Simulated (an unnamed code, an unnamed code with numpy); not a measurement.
# Band extrema and thermoelectric coefficients of GaAs (3C polytype, cell built by hand), part 3 of 3

How do electrons and holes move in GaAs (3C polytype, cell built by hand)? Find the band edges, their curvature and the transport coefficients against doping.

unnamed code; DFT r2SCAN, scalar-relativistic, plane waves, PAW; PAW set soft_1.

So far. Step 2 (A first look on a coarse mesh): The cell starts near rest (0.4 GPa), and the mesh shows a gap of 1.02 eV. Step 5 (Bands over the whole zone): The path shows a direct gap of 0.97 eV (valence top at Γ, conduction bottom at Γ). The relaxed cell has a = 5.665 Å (conventional setting).

## 8. Effective masses

Central differences along 13 directions give the curvature at each extremum. Two step lengths are used, which the caption names.

Input file input.yaml:

```yaml
crystal:
  lattice:
    - [0.0, 2.8326422027, 2.8326422027]
    - [2.8326422027, 0.0, 2.8326422027]
    - [2.8326422027, 2.8326422027, 0.0]
  atoms:
    - { symbol: Ga, position: [0.0, 0.0, 0.0] }
    - { symbol: As, position: [0.75, 0.75, 0.75] }
kpoints:
  mp_grid: { grid: [8, 8, 8] }
hamiltonian:
  xc: r2scan
  pseudopotentials: { kind: paw, paw: { folder: soft_1 } }
scf:
  occupations: { method: gaussian, width: 0.01 }
  n_extra_bands: 8
output:
  eigenvalues: true
  eigenstates:
    kpoints:
      - [0.0, 0.0, 0.0]
      - [0.0, 0.003606632, 0.003606632]
      - [0.003606632, 0.0, 0.003606632]
      - [0.003606632, 0.003606632, 0.0]
      - [0.002550274, 0.002550274, 0.005100548]
      - [-0.002550274, 0.002550274, 0.0]
      - [0.002550274, 0.005100548, 0.002550274]
      - [-0.002550274, 0.0, 0.002550274]
      [... 204 more points cut here ...]
checkpoint:
  read: start.run
  write: ck
  compress: false
  write_wavefunctions: false
  write_every: 100000
```

Launch:

```console
$ dft run input.yaml --threads 4 --pin off --max-ram 9216MiB --backend cpu --events-out ev --progress --plain --runs-dir out
```

Numbers of over 12 decimals in the logs are rounded to 6 here.

What it wrote:

```text
[...]
Crystal: 2 atoms, lattice volume = 45.457 Å³
Basis set: ecut = 500 eV, 1139 PW (Γ), exchange–correlation on 120×120×120 points (64 copies of the dense FFT grid, shifted against one another)
Bands: 22, of which v1, the nominal top of the filled ones, is band 14 counted from 1 (13 counted from 0)
Symmetry: 24 space group operations
[...]
k-points: 29 of 512 (time reversal used)
[...]
SCF iter   2: F=-8655.770116 eV  HF=-8655.770116 eV  |F-HF|=2.73e-11  |Δ(HF+E_count)|=   2.33e-8  Δρ=2.14e-7  dr2=3.19e-11  dr2_τ=1.94e-12  ethr=1.00e-12  ⟨swp⟩=5.0  Hψ=2217  notcnv=0
SCF 1 converged in 2 iterations: F = -8655.770116 eV  dr2 = 3.19e-11
[...]
SCF converged after 2 iterations
Free energy (F): -8655.770116 eV
[...]
Internal energy: -8655.770116 eV  (E = F + TS)
E sigma→0 (E₀):  -8655.770116 eV
Fermi energy:    8.079436 eV
[...]
--- Band table (eV; the first three rows and the last of 29) ---
  k-point 0: bands = [... 10 lower, -5.5645, 7.5944, 7.5944, 7.5944, 8.5643, 11.6458, 11.6458, 11.6458, ... 4 higher]
  k-point 1: bands = [... 10 lower, -5.3736, 5.6877, 7.3545, 7.3545, 9.5534, 12.0043, 12.0043, 12.1603, ... 4 higher]
  k-point 2: bands = [... 10 lower, -4.8423, 3.4219, 6.9004, 6.9004, 9.4111, 12.5442, 12.5442, 14.0293, ... 4 higher]
  k-point 28: bands = [... 10 lower, -2.9086, 0.8395, 3.9840, 4.1918, 12.6009, 12.6619, 13.4951, 14.0879, ... 4 higher]
```

The job ended after 9.7 s (4 threads of Intel Xeon at 2.50GHz (Skylake/Cascade Lake), shared host; peak memory 0.51 GiB; 35 s of CPU time).

This step gave:

```yaml
gap: 0.9699 eV
least_direct_gap_at_the_extrema: 0.9699 eV
```

Principal masses from central differences at 0.008 and 0.03 1/Å; none where several bands meet, where no mass tensor could be fitted or where the gap at the point is too small for a parabola. Band extrema:

```csv
band,point,k1,k2,k3,valleys in the zone,degeneracy,E - E_VBM (eV),direct gap there (eV),m1 (m_e),m2 (m_e),m3 (m_e),DOS mass of one valley (m_e),conductivity mass (m_e),non-parabolicity (1/eV)
conduction,Γ,0,0,0,1,1,0.9699,0.9699,0.0512,0.0512,0.0512,0.0512,0.0512,1.1
conduction,L,0,0,-0.5,4,1,1.359,2.534,0.109,0.109,1.72,0.274,0.159,0.31
conduction,Γ-X 0.85,0,0.4245,0.4245,6,1,1.717,4.371,0.215,0.215,1.01,0.36,0.291,-
valence,Γ,0,0,0,1,3,0,0.9699,-,-,-,-,-,-
```

Cartesian directions of the cell. Directional masses, by row:

```csv
band,point,branch from the edge,offset from the edge (eV),m along 100 (m_e),m along 010 (m_e),m along 001 (m_e),m along 110 (m_e),m along 101 (m_e),m along 011 (m_e),m along 111 (m_e)
conduction,Γ,1,0,0.0511,0.0511,0.0511,0.0512,0.0512,0.0512,0.0512
conduction,L,1,0,0.159,0.159,0.159,0.291,0.109,0.109,0.122
conduction,Γ-X 0.85,1,0,1.02,0.215,0.215,0.354,0.354,0.215,0.291
valence,Γ,1,0,0.341,0.341,0.341,2.34,2.34,2.34,0.794
valence,Γ,2,0,0.341,0.341,0.341,0.341,0.341,0.341,0.794
valence,Γ,3,0,0.0507,0.0507,0.0507,0.045,0.045,0.045,0.0434
```

Band alignment, in eV, zero at the valence-band maximum:

```csv
,energy (eV)
conduction Γ,0.97
conduction L,1.36
conduction Γ-X 0.85,1.72
valence Γ,0.00
valence Γ,0.00
valence Γ,0.00
```

The refined gap is 0.970 eV, within a few meV of the value on the ground-state mesh. The valence top is threefold here, which spin–orbit coupling would split.

## 9. Transport from the interpolated bands

Boltzmann transport with one relaxation time: doping only moves the chemical potential, and τ drops out of the Seebeck and Hall coefficients.

This step: DFT r2SCAN, scalar-relativistic, plane waves, PAW; PAW set soft_1 (unnamed code with numpy post-processing).

This step gave:

```yaml
hole_density_of_states_mass_at_300_k: 1.09 m_e, all valleys
electron_density_of_states_mass_at_300_k: 0.0605 m_e, all valleys; rough where light
gap_used: 0.9699 eV
```

Rigid bands, constant relaxation time; rows that the mesh does not resolve are left out; x, y and z agree. Transport, by row, the first 40 of 43 rows:

```csv
T (K),"doping (cm^-3, + holes)",mu - E_VBM (eV),S x (uV/K),sigma/tau x (1/(Ω m s)),kappa_e/tau x (W/(m K s)),S² sigma/tau x (W/(m K² s)),"R_H, B along z (cm³/C)",Lorenz number (1e-8 V²/K²),conductivity mass (m_e),minority/majority carriers,mean S with tau ~ 1/DOS (uV/K)
300,-1.00e21,1.759,-31.5,1.30e20,9.55e14,1.29e11,-0.00514,2.46,0.217,8.00e-32,15
300,-3.00e20,1.55,-44.8,4.84e19,3.41e14,9.72e10,-0.0179,2.35,0.175,8.70e-28,-21.4
300,-1.00e20,1.435,-74.7,1.90e19,1.39e14,1.06e11,-0.0579,2.43,0.148,2.30e-25,22.5
300,-3.00e19,1.345,-69,7.49e18,6.97e13,3.57e10,-0.207,3.1,0.113,2.40e-23,50.2
300,1.00e17,0.1461,734,7.20e15,4.39e10,3.88e9,77.2,2.03,0.391,5.40e-14,659.5
300,1.00e18,0.0863,535.9,7.21e16,4.39e11,2.07e10,7.71,2.03,0.391,5.40e-16,461.6
300,3.00e18,0.0573,441.8,2.17e17,1.32e12,4.24e10,2.56,2.03,0.39,5.80e-17,368.2
300,1.00e19,0.0242,340.1,7.30e17,4.40e12,8.45e10,0.756,2.01,0.386,4.90e-18,268.7
300,3.00e19,-0.0095,250.6,2.24e18,1.32e13,1.41e11,0.242,1.96,0.378,4.40e-19,186.9
300,1.00e20,-0.0567,157.6,7.80e18,4.42e13,1.94e11,0.0665,1.89,0.361,2.10e-20,120.5
300,3.00e20,-0.1266,79.5,2.38e19,1.48e14,1.51e11,0.02,2.07,0.355,4.70e-22,60.6
300,1.00e21,-0.2835,35.6,7.04e19,5.09e14,8.92e10,0.00547,2.41,0.401,3.30e-25,17.3
600,-1.00e21,1.742,-60.8,1.26e20,1.88e15,4.66e11,-0.00521,2.49,0.224,2.10e-16,9.5
600,-3.00e20,1.537,-88.7,4.70e19,6.64e14,3.70e11,-0.0181,2.35,0.18,3.80e-14,-12.6
600,-1.00e20,1.409,-126.8,1.84e19,2.90e14,2.95e11,-0.059,2.63,0.153,1.30e-12,51.4
600,-3.00e19,1.295,-130,7.03e18,1.50e14,1.19e11,-0.215,3.56,0.12,4.10e-11,21.2
600,-1.00e19,1.176,-118.2,3.05e18,5.92e13,4.26e10,-0.647,3.23,0.0924,1.20e-9,-42.9
600,-1.00e18,0.9752,-240.9,3.82e17,5.21e12,2.22e10,-6.38,2.27,0.0738,5.90e-7,-190.9
600,-1.00e17,0.8441,-430.4,3.93e16,5.08e11,7.28e9,-63.7,2.16,0.0718,7.50e-5,-381.1
600,1.00e17,0.3528,815.6,7.62e15,8.61e10,5.07e9,64.8,1.88,0.37,7.70e-5,717.8
600,1.00e18,0.2336,618,7.62e16,7.84e11,2.91e10,6.5,1.72,0.37,7.70e-7,566.7
600,3.00e18,0.1764,523.5,2.29e17,2.35e12,6.27e10,2.16,1.71,0.37,8.40e-8,472.8
600,1.00e19,0.113,420,7.63e17,7.86e12,1.35e11,0.647,1.72,0.369,7.40e-9,370.4
600,3.00e19,0.0527,326.2,2.30e18,2.38e13,2.44e11,0.213,1.73,0.368,7.70e-10,279.1
600,1.00e20,-0.0212,225.2,7.69e18,8.16e13,3.90e11,0.0621,1.77,0.366,5.50e-11,184.9
600,3.00e20,-0.1104,138.8,2.28e19,2.64e14,4.40e11,0.0197,1.93,0.37,3.30e-12,105
600,1.00e21,-0.2751,71.1,6.98e19,9.46e14,3.53e11,0.00544,2.26,0.404,4.10e-14,40.2
900,-1.00e21,1.717,-91,1.22e20,2.70e15,1.01e12,-0.00527,2.47,0.232,4.30e-11,2.6
900,-3.00e20,1.51,-129.9,4.49e19,9.87e14,7.58e11,-0.0185,2.44,0.188,2.10e-9,9.9
900,-1.00e20,1.367,-172.6,1.74e19,4.41e14,5.19e11,-0.0605,2.81,0.162,3.90e-8,28.8
900,-3.00e19,1.232,-195.7,6.41e18,2.11e14,2.46e11,-0.222,3.66,0.132,7.50e-7,-22.5
900,-1.00e19,1.112,-214.9,2.60e18,9.06e13,1.20e11,-0.685,3.88,0.109,1.10e-5,-84.7
900,-3.00e18,0.9917,-271.8,8.87e17,2.92e13,6.55e10,-2.28,3.65,0.0953,1.70e-4,-166.3
900,-1.00e18,0.8954,-349.2,3.11e17,1.01e13,3.79e10,-6.8,3.59,0.0907,0.0017,-250.1
900,-1.00e17,0.7225,-478.9,3.81e16,3.66e12,8.74e9,-54.6,10.7,-,0.14,-430.8
900,1.00e17,0.569,274.6,1.38e16,7.27e12,1.04e9,-37.7,58.3,-,0.14,-560.6
900,1.00e18,0.4017,652.9,7.56e16,2.46e12,3.22e10,5.74,3.62,0.374,0.0019,189.1
900,3.00e18,0.3164,569.3,2.25e17,3.93e12,7.28e10,2.01,1.94,0.376,2.10e-4,458.1
900,1.00e19,0.222,467,7.48e17,1.18e13,1.63e11,0.606,1.75,0.377,1.80e-5,414
900,3.00e19,0.1341,373,2.24e18,3.52e13,3.12e11,0.201,1.75,0.377,2.00e-6,325.9
```

Mean of the diagonal. Seebeck coefficient against p-type doping:

```csv
p-type doping (cm^-3),300 K (μV/K),600 K (μV/K),900 K (μV/K)
1.0e17,734,816,275
1.0e18,536,618,653
3.0e18,442,524,569
1.0e19,340,420,467
3.0e19,251,326,373
1.0e20,158,225,271
3.0e20,79.5,139,183
1.0e21,35.6,71.1,103
```

Table of density of states by energy, zero at the valence-band maximum; read off at these points:

```csv
energy (eV),density of states (states/eV/cell)
-1.48,1.36
-1.40,1.31
-1.20,1.22
-1.00,0.768
-0.80,0.605
-0.60,0.459
-0.40,0.317
-0.20,0.209
0.00,0.014
0.20,0
0.40,0
0.60,0
0.80,0
1.00,0.001
1.20,0.00200
1.40,0.0470
1.60,0.124
1.80,0.291
2.00,0.576
2.20,0.802
2.40,1.13
```

The hot, lightly doped rows show conduction by both carriers. Its onset is set by the gap, which a semilocal level does not get right.

Settings: bands on 18×18×18 points, 1247 star functions (5 a point), sums on 108×108×108; no shift of the gap.

The thermal density-of-states mass of electrons, 0.060 mₑ, differs from 0.051 mₑ from the curvature and the valley count: the sum on the mesh is rough for so light a band.

## 10. Outcome

| Property | Result |
| --- | --- |
| gap | 0.970 eV, direct |
| valence-band maximum | Γ |
| conduction-band minimum | Γ |
| electron masses (mₑ) | 0.0512, 0.0512, 0.0512 |
| hole masses along [100], from the top branch down (mₑ) | 0.341, 0.341, 0.0507 |
| hole masses along [111], from the top branch down (mₑ) | 0.794, 0.794, 0.0434 |
| Seebeck coefficient at 300 K, p-type 1e19 cm⁻³ (x, y, z) | 340, 340, 340 µV/K |

**Reading.** GaAs (3C polytype, cell built by hand) has a direct gap of 0.97 eV at this level, from Γ to Γ, with conductivity masses of 0.051 mₑ (from the curvature) for electrons and 0.39 mₑ (thermal average) for holes. The conduction valley is nearly isotropic. It turns non-parabolic quickly (1.1 per eV), so the mass rises with filling. The valence top is 3-fold degenerate, so holes have several branches whose masses depend on direction. Spin–orbit coupling, left out here, would split a branch off, which lowers the hole density of states and the p-type Seebeck coefficient. At 1e20 cm⁻³ and 300 K the power factor over τ is larger for holes, by a factor of 1.8; equal relaxation times are assumed, which favours heavy bands. At low doping and high temperature, carriers excited across this gap cut the Seebeck coefficient and raise the Lorenz number. In a two-band k·p picture mₑ/m* = 1 + E_P/E_g, which gives a Kane energy of 18 eV: the mass scales with the gap, so a level that opens the gap makes the electrons heavier. Between 1e17 and 1e18 cm⁻³ the Seebeck coefficient of holes falls by 198 µV/K, the (k/e) ln 10 = 198 µV/K a decade of a non-degenerate gas. Semilocal functionals usually give gaps that are too small, and light masses that are too light along with them. Spin–orbit coupling is left out, which can shift and split bands of the heavier elements. The PAW files were made for PBE, whichever functional acts on the valence electrons. The cell was built by hand with ideal stacking and relaxed free-standing, without a substrate.

Calculation against experiment:

| quantity | measured | r2SCAN |
| --- | --- | --- |
| lattice constant a (Å) | 5.653 | 5.665 (+0.2 %) |
| band gap (direct gap) (eV) | 1.418 | 0.97 (-0.45 eV) |

Measured values from pmc:9457441 (2022) and arxiv:0805.2212 (2008).

How well it matches: The lattice constant a is off by +0.2 %: good agreement. The band gap is off by -0.45 eV: a clear miss. Local and semilocal functionals usually give gaps below the measured ones. An optical gap can lie under the band gap by the exciton's binding. Zero-point and thermal motion shift the measured gap. The grades are ours: good and fair within 0.7 and 1.5 % for the lattice constant a. Zero-point motion and thermal expansion are not in the computed lattice constants.

[Launcher and loader lines and one remark on files are left out of these logs.]

[Logs are printed without paths, hosts, clocks, repeated set-up lines and the standing remarks that a program may print on its own settings, such as how far it seeks lower states.]

[Hosts, paths, dates, database ids (printed as entryN), source tags and the programs' standing remarks are cut or masked in the printed files.]
